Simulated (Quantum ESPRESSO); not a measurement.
# ZrS2 (P-3m1): the Zr L₃ absorption edge, part 4 of 4

Aim: the near-edge shape at the Zr L₃ edge of ZrS2 (P-3m1), and what the core hole does to it.

Quantum ESPRESSO 7.5; X-ray absorption near-edge structure, plane-wave PAW PBE, one-electron final states by a Lanczos continued fraction.

So far. Step 7 (Spectrum with FCH, Zr atom 1): Main maxima below 30 eV (height): 0.5 eV (3.26), 3.3 eV (2.63) and 11.2 eV (0.75).  Step 9 (Excitation energy, Zr atom 1): The total-energy difference is 2242.5 eV, raw.

## 12. Spectrum with FCH, Zr atom 1

Changed against the first core-hole run: supercell atoms from 9 to 3.

Contents of xspectra.in:

```
&input_xspectra
   calculation='xanes_dipole', edge='L3'
   prefix='x', outdir='tmp', xiabs=1, xe0=7.171
   xonly_plot=.false., x_save_file='xanes.sav'
   xniter=3000, xcheck_conv=20, xerror=0.005
   xcoordcrys=.false., xepsilon(1)=1, xepsilon(2)=0, xepsilon(3)=0
/
&plot
   xnepoint=413, xemin=-10, xemax=45, terminator=.true., cut_occ_states=.true.
   xgamma=0.4
/
&pseudos
   filecore='../Zr.wfc'
/
&cut_occ
   cut_desmooth=0.1, cut_stepl=0.05, cut_stepu=0.05, cut_ierror=1e-5
/
6 6 3 0 0 0
```

Run with:

```sh
$ OMP_NUM_THREADS=1 mpirun --oversubscribe --bind-to none -np 4 xspectra.x -nk 4 -in xspectra.in > xspectra.out
```

What it wrote:

```text
     [... banner and references ...]
Reading input_file

     calculation: xanes_dipole

     xepsilon  [cartesian coordinates]:   1.000000   0.000000   0.000000

     xonly_plot: FALSE
        => complete calculation: Lanczos + spectrum plot

     filecore (core-wavefunction file): ../Zr.wfc

     main plot parameters:
        cut_occ_states: TRUE
        gamma_mode:  constant
        -> using xgamma [eV]:  0.40
        xemin [eV]: -10.00
        xemax [eV]:  45.00
        xnepoint:  413
        xe0 [eV]:   7.171000 (energy zero read in input file)

[...]
Results of STEP 1 successfully written in x_save_file
     x_save_file name:
     ->  xanes.sav
     x_save_file version:  2

     ... End STEP 1 ...

     ... Begin STEP 2 ...

     The spectrum is calculated using the following parameters:
        xe0 [eV]:    7.1710
        the occupied states are elimintate from the spectrum
        xemin [eV]: -10.00
        xemax [eV]:  45.00
        xnepoint:  413
        constant broadening parameter [eV]:    0.400
        Core level energy [eV]:  -2223.
         (from electron binding energy of neutral atoms in X-ray data booklet)

     Cross-section successfully written in xanes.dat

     ... End STEP 2 ...

                                END JOB XSpectra
```

It took 59 s on 4 MPI ranks of Arm Neoverse V2, shared host; peak memory 0.1 GiB; 3.9 min of CPU time.

These settings depart from the first run's and aren't meant as converged.

The scaled spectrum changes by 21 % r.m.s. A shift of +0.4 eV leaves 11 %. The highest intensity below 24 eV goes from 0.5 eV (3.26) to 1.5 eV (3.36).

| E (eV) | first run | this run |
| --- | --- | --- |
| -2.0 | 0.38 | 0.32 |
| -0.5 | 1.43 | 1.03 |
| 1.0 | 2.88 | 3.04 |
| 2.5 | 2.47 | 2.08 |
| 4.0 | 1.90 | 2.43 |
| 5.5 | 0.72 | 0.74 |
| 7.0 | 0.48 | 0.43 |
| 8.5 | 0.54 | 0.50 |
| 10.0 | 0.68 | 0.66 |
| 11.5 | 0.75 | 0.73 |
| 13.0 | 0.58 | 0.62 |
| 14.5 | 0.45 | 0.45 |
| 16.0 | 0.42 | 0.41 |
| 17.5 | 0.44 | 0.41 |
| 19.0 | 0.43 | 0.41 |
| 20.5 | 0.45 | 0.42 |
| 22.0 | 0.46 | 0.45 |
| 23.5 | 0.43 | 0.43 |
| 25.0 | 0.44 | 0.42 |
| 26.5 | 0.47 | 0.45 |
| 28.0 | 0.48 | 0.47 |
| 29.5 | 0.48 | 0.47 |
| 31.0 | 0.47 | 0.47 |

## 13. Supercell without a hole, the energy reference

The cell, mesh and cutoff change for the next run, so it gets a reference energy of its own.

Contents of scf.in:

```
&control
   calculation='scf', prefix='x', pseudo_dir='../pp', outdir='tmp', tprnfor=.true.
/
&system
   ibrav=0, nat=9, ntyp=2, nbnd=40
   ecutwfc=75, ecutrho=600
   occupations='fixed'
/
&electrons
   conv_thr=9.0e-08, electron_maxstep=120
   mixing_beta=0.5
/
ATOMIC_SPECIES
Zr 1.0 Zr.pbe-spn-kjpaw.UPF
S 1.0 S.pbe-nl-kjpaw.UPF
CELL_PARAMETERS angstrom
  0.00000000 -6.28734277 0.00000000
  5.44499856 -3.14367138 0.00000000
  -1.81499952 3.14367138 5.85000000
ATOMIC_POSITIONS crystal
Zr   0.00000000 0.00000000 0.00000000
Zr   0.33333333 0.33333333 0.00000000
Zr   0.66666667 0.66666667 0.00000000
S    0.91693333 0.58360000 0.75080000
S    0.25026667 0.91693333 0.75080000
S    0.58360000 0.25026667 0.75080000
S    0.74973333 0.08306667 0.24920000
S    0.08306667 0.41640000 0.24920000
S    0.41640000 0.74973333 0.24920000
K_POINTS automatic
4 4 4 0 0 0
```

Run with:

```sh
$ OMP_NUM_THREADS=1 mpirun --oversubscribe --bind-to none -np 4 pw.x -nk 4 -in scf.in > scf.out
```

What it wrote:

```text
     [... banner and references ...]
[banner, memory and clock lines left out]
Found identity + (  0.3333  0.3333  0.0000) symmetry
     This is a supercell, fractional translations are disabled
     using ibrav=0 with symmetry is DISCOURAGED, use correct ibrav instead

     G-vector sticks info

     bravais-lattice index     =            0
     lattice parameter (alat)  =      11.8814  a.u.
     unit-cell volume          =    1351.5041 (a.u.)^3
     number of atoms/cell      =            9
[...]
Forces acting on atoms (cartesian axes, Ry/au):

     atom    1 type  1   force =     0.00000000    0.00000000   -0.00000000
     atom    2 type  1   force =     0.00000000    0.00000000    0.00000052
     atom    3 type  1   force =     0.00000000    0.00000000   -0.00000052
[...]
atom    8 type  2   force =    -0.00000180    0.00000091    0.00450498
     atom    9 type  2   force =     0.00000169    0.00000111    0.00450498

     Total force =     0.011035     Total SCF correction =     0.000344

     XML data file, charge density, pseudopotentials, collected wavefunctions
[key lines of the parts left out:]
!    total energy              =   -1320.41328823 Ry
convergence has been achieved in  12 iterations
```

Wall time 83 s (4 MPI ranks); peak memory 0.54 GiB; 5.5 min of CPU time.

Reference energy: -358975.151 eV with the cores included.

## 14. Supercell with FCH, Zr atom 1

A test of how far the result depends on this setting.

Changed against the first core-hole run: cutoff (Ry) to 75 and density cutoff (Ry) to 600.

scf.in: that of step 13 with these lines changed.

```diff
@@ -4,5 +4,6 @@
 &system
-   ibrav=0, nat=9, ntyp=2, nbnd=40
+   ibrav=0, nat=9, ntyp=3, nbnd=40
    ecutwfc=75, ecutrho=600
    occupations='fixed'
+   tot_charge=1
 /
@@ -13,2 +14,3 @@
 ATOMIC_SPECIES
+Zr0 1.0 Zr.pbe-spn-kjpaw-2pch.UPF
 Zr 1.0 Zr.pbe-spn-kjpaw.UPF
@@ -20,3 +22,3 @@
 ATOMIC_POSITIONS crystal
-Zr   0.00000000 0.00000000 0.00000000
+Zr0  0.00000000 0.00000000 0.00000000
 Zr   0.33333333 0.33333333 0.00000000
```

What it wrote:

```text
     [... banner and references ...]
[banner, memory and clock lines left out]
using ibrav=0 with symmetry is DISCOURAGED, use correct ibrav instead

     G-vector sticks info

     bravais-lattice index     =            0
     lattice parameter (alat)  =      11.8814  a.u.
     unit-cell volume          =    1351.5041 (a.u.)^3
     number of atoms/cell      =            9
     number of atomic types    =            3
     number of electrons       =        72.00
[...]
Forces acting on atoms (cartesian axes, Ry/au):

     atom    1 type  1   force =     0.00000000    0.00000000    0.00000000
     atom    2 type  2   force =     0.00000000    0.00000000   -0.00022409
     atom    3 type  2   force =     0.00000000    0.00000000    0.00022409
[...]
atom    8 type  3   force =    -0.02652610    0.01546142   -0.00391263
     atom    9 type  3   force =     0.02665303    0.01524157   -0.00391263

     Total force =     0.075816     Total SCF correction =     0.000334

     XML data file, charge density, pseudopotentials, collected wavefunctions
[key lines of the parts left out:]
!    total energy              =   -1330.52867359 Ry
convergence has been achieved in  12 iterations
```

It took 85 s on 4 MPI ranks; peak memory 0.55 GiB; 5.6 min of CPU time.

Energy with the hole: -356740.585 eV, cores included.

## 15. Spectrum with FCH, Zr atom 1

Changed against the first core-hole run: cutoff (Ry) to 75 and density cutoff (Ry) to 600.

xspectra.in: that of step 12 with these lines changed.

```diff
@@ -2,3 +2,3 @@
    calculation='xanes_dipole', edge='L3'
-   prefix='x', outdir='tmp', xiabs=1, xe0=7.171
+   prefix='x', outdir='tmp', xiabs=1, xe0=7.4956
    xonly_plot=.false., x_save_file='xanes.sav'
@@ -17,2 +17,2 @@
 /
-6 6 3 0 0 0
+4 4 4 0 0 0
```

Run with:

```sh
$ OMP_NUM_THREADS=1 mpirun --oversubscribe --bind-to none -np 4 xspectra.x -nk 4 -in xspectra.in > xspectra.out
```

What it wrote:

```text
     [... banner and references ...]
Reading input_file

     calculation: xanes_dipole

     xepsilon  [cartesian coordinates]:   1.000000   0.000000   0.000000

     xonly_plot: FALSE
        => complete calculation: Lanczos + spectrum plot

     filecore (core-wavefunction file): ../Zr.wfc

     main plot parameters:
        cut_occ_states: TRUE
        gamma_mode:  constant
        -> using xgamma [eV]:  0.40
        xemin [eV]: -10.00
        xemax [eV]:  45.00
        xnepoint:  413
        xe0 [eV]:   7.495600 (energy zero read in input file)

[...]
Results of STEP 1 successfully written in x_save_file
     x_save_file name:
     ->  xanes.sav
     x_save_file version:  2

     ... End STEP 1 ...

     ... Begin STEP 2 ...

     The spectrum is calculated using the following parameters:
        xe0 [eV]:    7.4956
        the occupied states are elimintate from the spectrum
        xemin [eV]: -10.00
        xemax [eV]:  45.00
        xnepoint:  413
        constant broadening parameter [eV]:    0.400
        Core level energy [eV]:  -2223.
         (from electron binding energy of neutral atoms in X-ray data booklet)

     Cross-section successfully written in xanes.dat

     ... End STEP 2 ...

                                END JOB XSpectra
```

Elapsed: 11 min, on 4 MPI ranks; peak memory 0.43 GiB.

| E (eV) | first run | this run |
| --- | --- | --- |
| -2.0 | 0.38 | 0.38 |
| -1.0 | 0.83 | 0.83 |
| 0.0 | 2.43 | 2.43 |
| 1.0 | 2.88 | 2.88 |
| 2.0 | 2.44 | 2.44 |
| 3.0 | 2.56 | 2.56 |
| 4.0 | 1.90 | 1.90 |
| 5.0 | 0.90 | 0.90 |
| 6.0 | 0.58 | 0.58 |
| 7.0 | 0.48 | 0.48 |
| 8.0 | 0.50 | 0.51 |
| 9.0 | 0.59 | 0.59 |
| 10.0 | 0.68 | 0.68 |
| 11.0 | 0.75 | 0.75 |
| 12.0 | 0.71 | 0.71 |
| 13.0 | 0.58 | 0.58 |
| 14.0 | 0.48 | 0.48 |
| 15.0 | 0.43 | 0.43 |
| 16.0 | 0.42 | 0.42 |
| 17.0 | 0.44 | 0.44 |
| 18.0 | 0.44 | 0.44 |
| 19.0 | 0.43 | 0.43 |
| 20.0 | 0.44 | 0.44 |
| 21.0 | 0.45 | 0.45 |
| 22.0 | 0.46 | 0.46 |
| 23.0 | 0.44 | 0.44 |
| 24.0 | 0.43 | 0.43 |
| 25.0 | 0.44 | 0.44 |
| 26.0 | 0.46 | 0.46 |
| 27.0 | 0.47 | 0.47 |
| 28.0 | 0.48 | 0.48 |
| 29.0 | 0.48 | 0.48 |
| 30.0 | 0.48 | 0.47 |
| 31.0 | 0.47 | 0.47 |
| 32.0 | 0.47 | 0.47 |

Against the first run the r.m.s. difference is 0 %. The highest intensity below 24 eV stays at 0.5 eV.

The photon energy of the zero moves by -0.01 eV.

## 16. What the core hole does

Both curves are counted from their own zero, so only the shift of weight within the empty states shows.

| E (eV) | no hole | FCH |
| --- | --- | --- |
| -2.0 | 0.21 | 0.38 |
| -1.0 | 0.39 | 0.83 |
| 0.0 | 0.90 | 2.43 |
| 1.0 | 1.71 | 2.88 |
| 2.0 | 2.37 | 2.44 |
| 3.0 | 2.25 | 2.56 |
| 4.0 | 2.18 | 1.90 |
| 5.0 | 1.64 | 0.90 |
| 6.0 | 0.94 | 0.58 |
| 7.0 | 0.68 | 0.48 |
| 8.0 | 0.66 | 0.50 |
| 9.0 | 0.71 | 0.59 |
| 10.0 | 0.79 | 0.68 |
| 11.0 | 0.86 | 0.75 |
| 12.0 | 0.81 | 0.71 |
| 13.0 | 0.67 | 0.58 |
| 14.0 | 0.53 | 0.48 |
| 15.0 | 0.49 | 0.43 |
| 16.0 | 0.48 | 0.42 |
| 17.0 | 0.51 | 0.44 |
| 18.0 | 0.49 | 0.44 |
| 19.0 | 0.47 | 0.43 |
| 20.0 | 0.47 | 0.44 |
| 21.0 | 0.48 | 0.45 |
| 22.0 | 0.47 | 0.46 |
| 23.0 | 0.44 | 0.44 |
| 24.0 | 0.43 | 0.43 |
| 25.0 | 0.45 | 0.44 |
| 26.0 | 0.47 | 0.46 |
| 27.0 | 0.49 | 0.47 |
| 28.0 | 0.49 | 0.48 |
| 29.0 | 0.49 | 0.48 |
| 30.0 | 0.49 | 0.48 |
| 31.0 | 0.49 | 0.47 |
| 32.0 | 0.48 | 0.47 |

With each curve scaled to its own mean, the area from −2 to 6 eV with the hole is 14.5 against 12.1, and the centre of weight from −1 to 20 eV moves by -1.1 eV: the hole pulls the absorber's empty states down.

## 17. Runs not followed above

These runs aren't followed: redraws of a spectrum that repeat one shown, runs with a planted fault or a state judged unsound, or a program's part that gave no sound spectrum.

| program | step | status | elapsed |
| --- | --- | --- | --- |
| Quantum ESPRESSO | no core hole, redrawn | converged | 8 s |
| Quantum ESPRESSO | spectrum with FCH, redrawn | converged | 5.9 s |

## 18. Summary of results

```
absorber and edge             : Zr L₃, atom 1 of the ground-state input (counted from 1)
surroundings                  : 6 S at 2.55 Å (octahedral, site symmetry -3m)
highest intensity below 24 eV : 0.5 eV above the zero, height 3.26
```

The Zr L₃ edge of atom 1, with 6 S at 2.55 Å (octahedral, site symmetry -3m), has its highest intensity of the first 24 eV at 0.5 eV above the zero, 3.3 times the mean level of the first 20 eV (Lorentzian half width 0.79 eV up to 4 eV, rising linearly to 1.75 eV at 25 eV (not a setting of the program: the run's 0.4 eV curve was folded afterwards with a further Lorentzian)). With each curve scaled to its own mean, the area from −2 to 6 eV with the hole is 14.5 against 12.1, and the centre of weight from −1 to 20 eV moves by -1.1 eV: the hole pulls the absorber's empty states down. A cell with holes 3.6 Å apart changes the curve by 21 % r.m.s. (11 % after the best shift). Changing the cutoff (Ry) to 75 and density cutoff (Ry) to 600 alters the shape by 0 % r.m.s., so this setting is converged. At the Zr L₃ edge of atom 1 polarisation matters most near 1.9 eV, where the curves differ by 0.5 on this scale. Only the L₃ part is meant: spin–orbit coupling of the core level isn't computed and the L₂ copy isn't added. The holes are only 6.3 Å apart, so the shape is probably not converged with cell size; no larger cell was run here. The structure is a published determination, not relaxed.

[Banner, clock and machine lines of the logs are left out without a mark of their own.]

[Logs are printed without paths, hosts, clocks, repeated set-up lines and the standing remarks that a program may print on its own settings, such as how far it seeks lower states.]

[Hosts, paths, dates, database ids (printed as entryN), source tags and the programs' standing remarks are cut or masked in the printed files.]

[Lists of maxima count a maximum above −3 eV only where it reaches 4 % of the highest in the window and stands out from its surroundings by 2 % of it (1.5 % where it reaches 55 %); shoulders and weaker maxima are passed over, and of the rest the first, up to two pre-edge ones and the few strongest are named.]
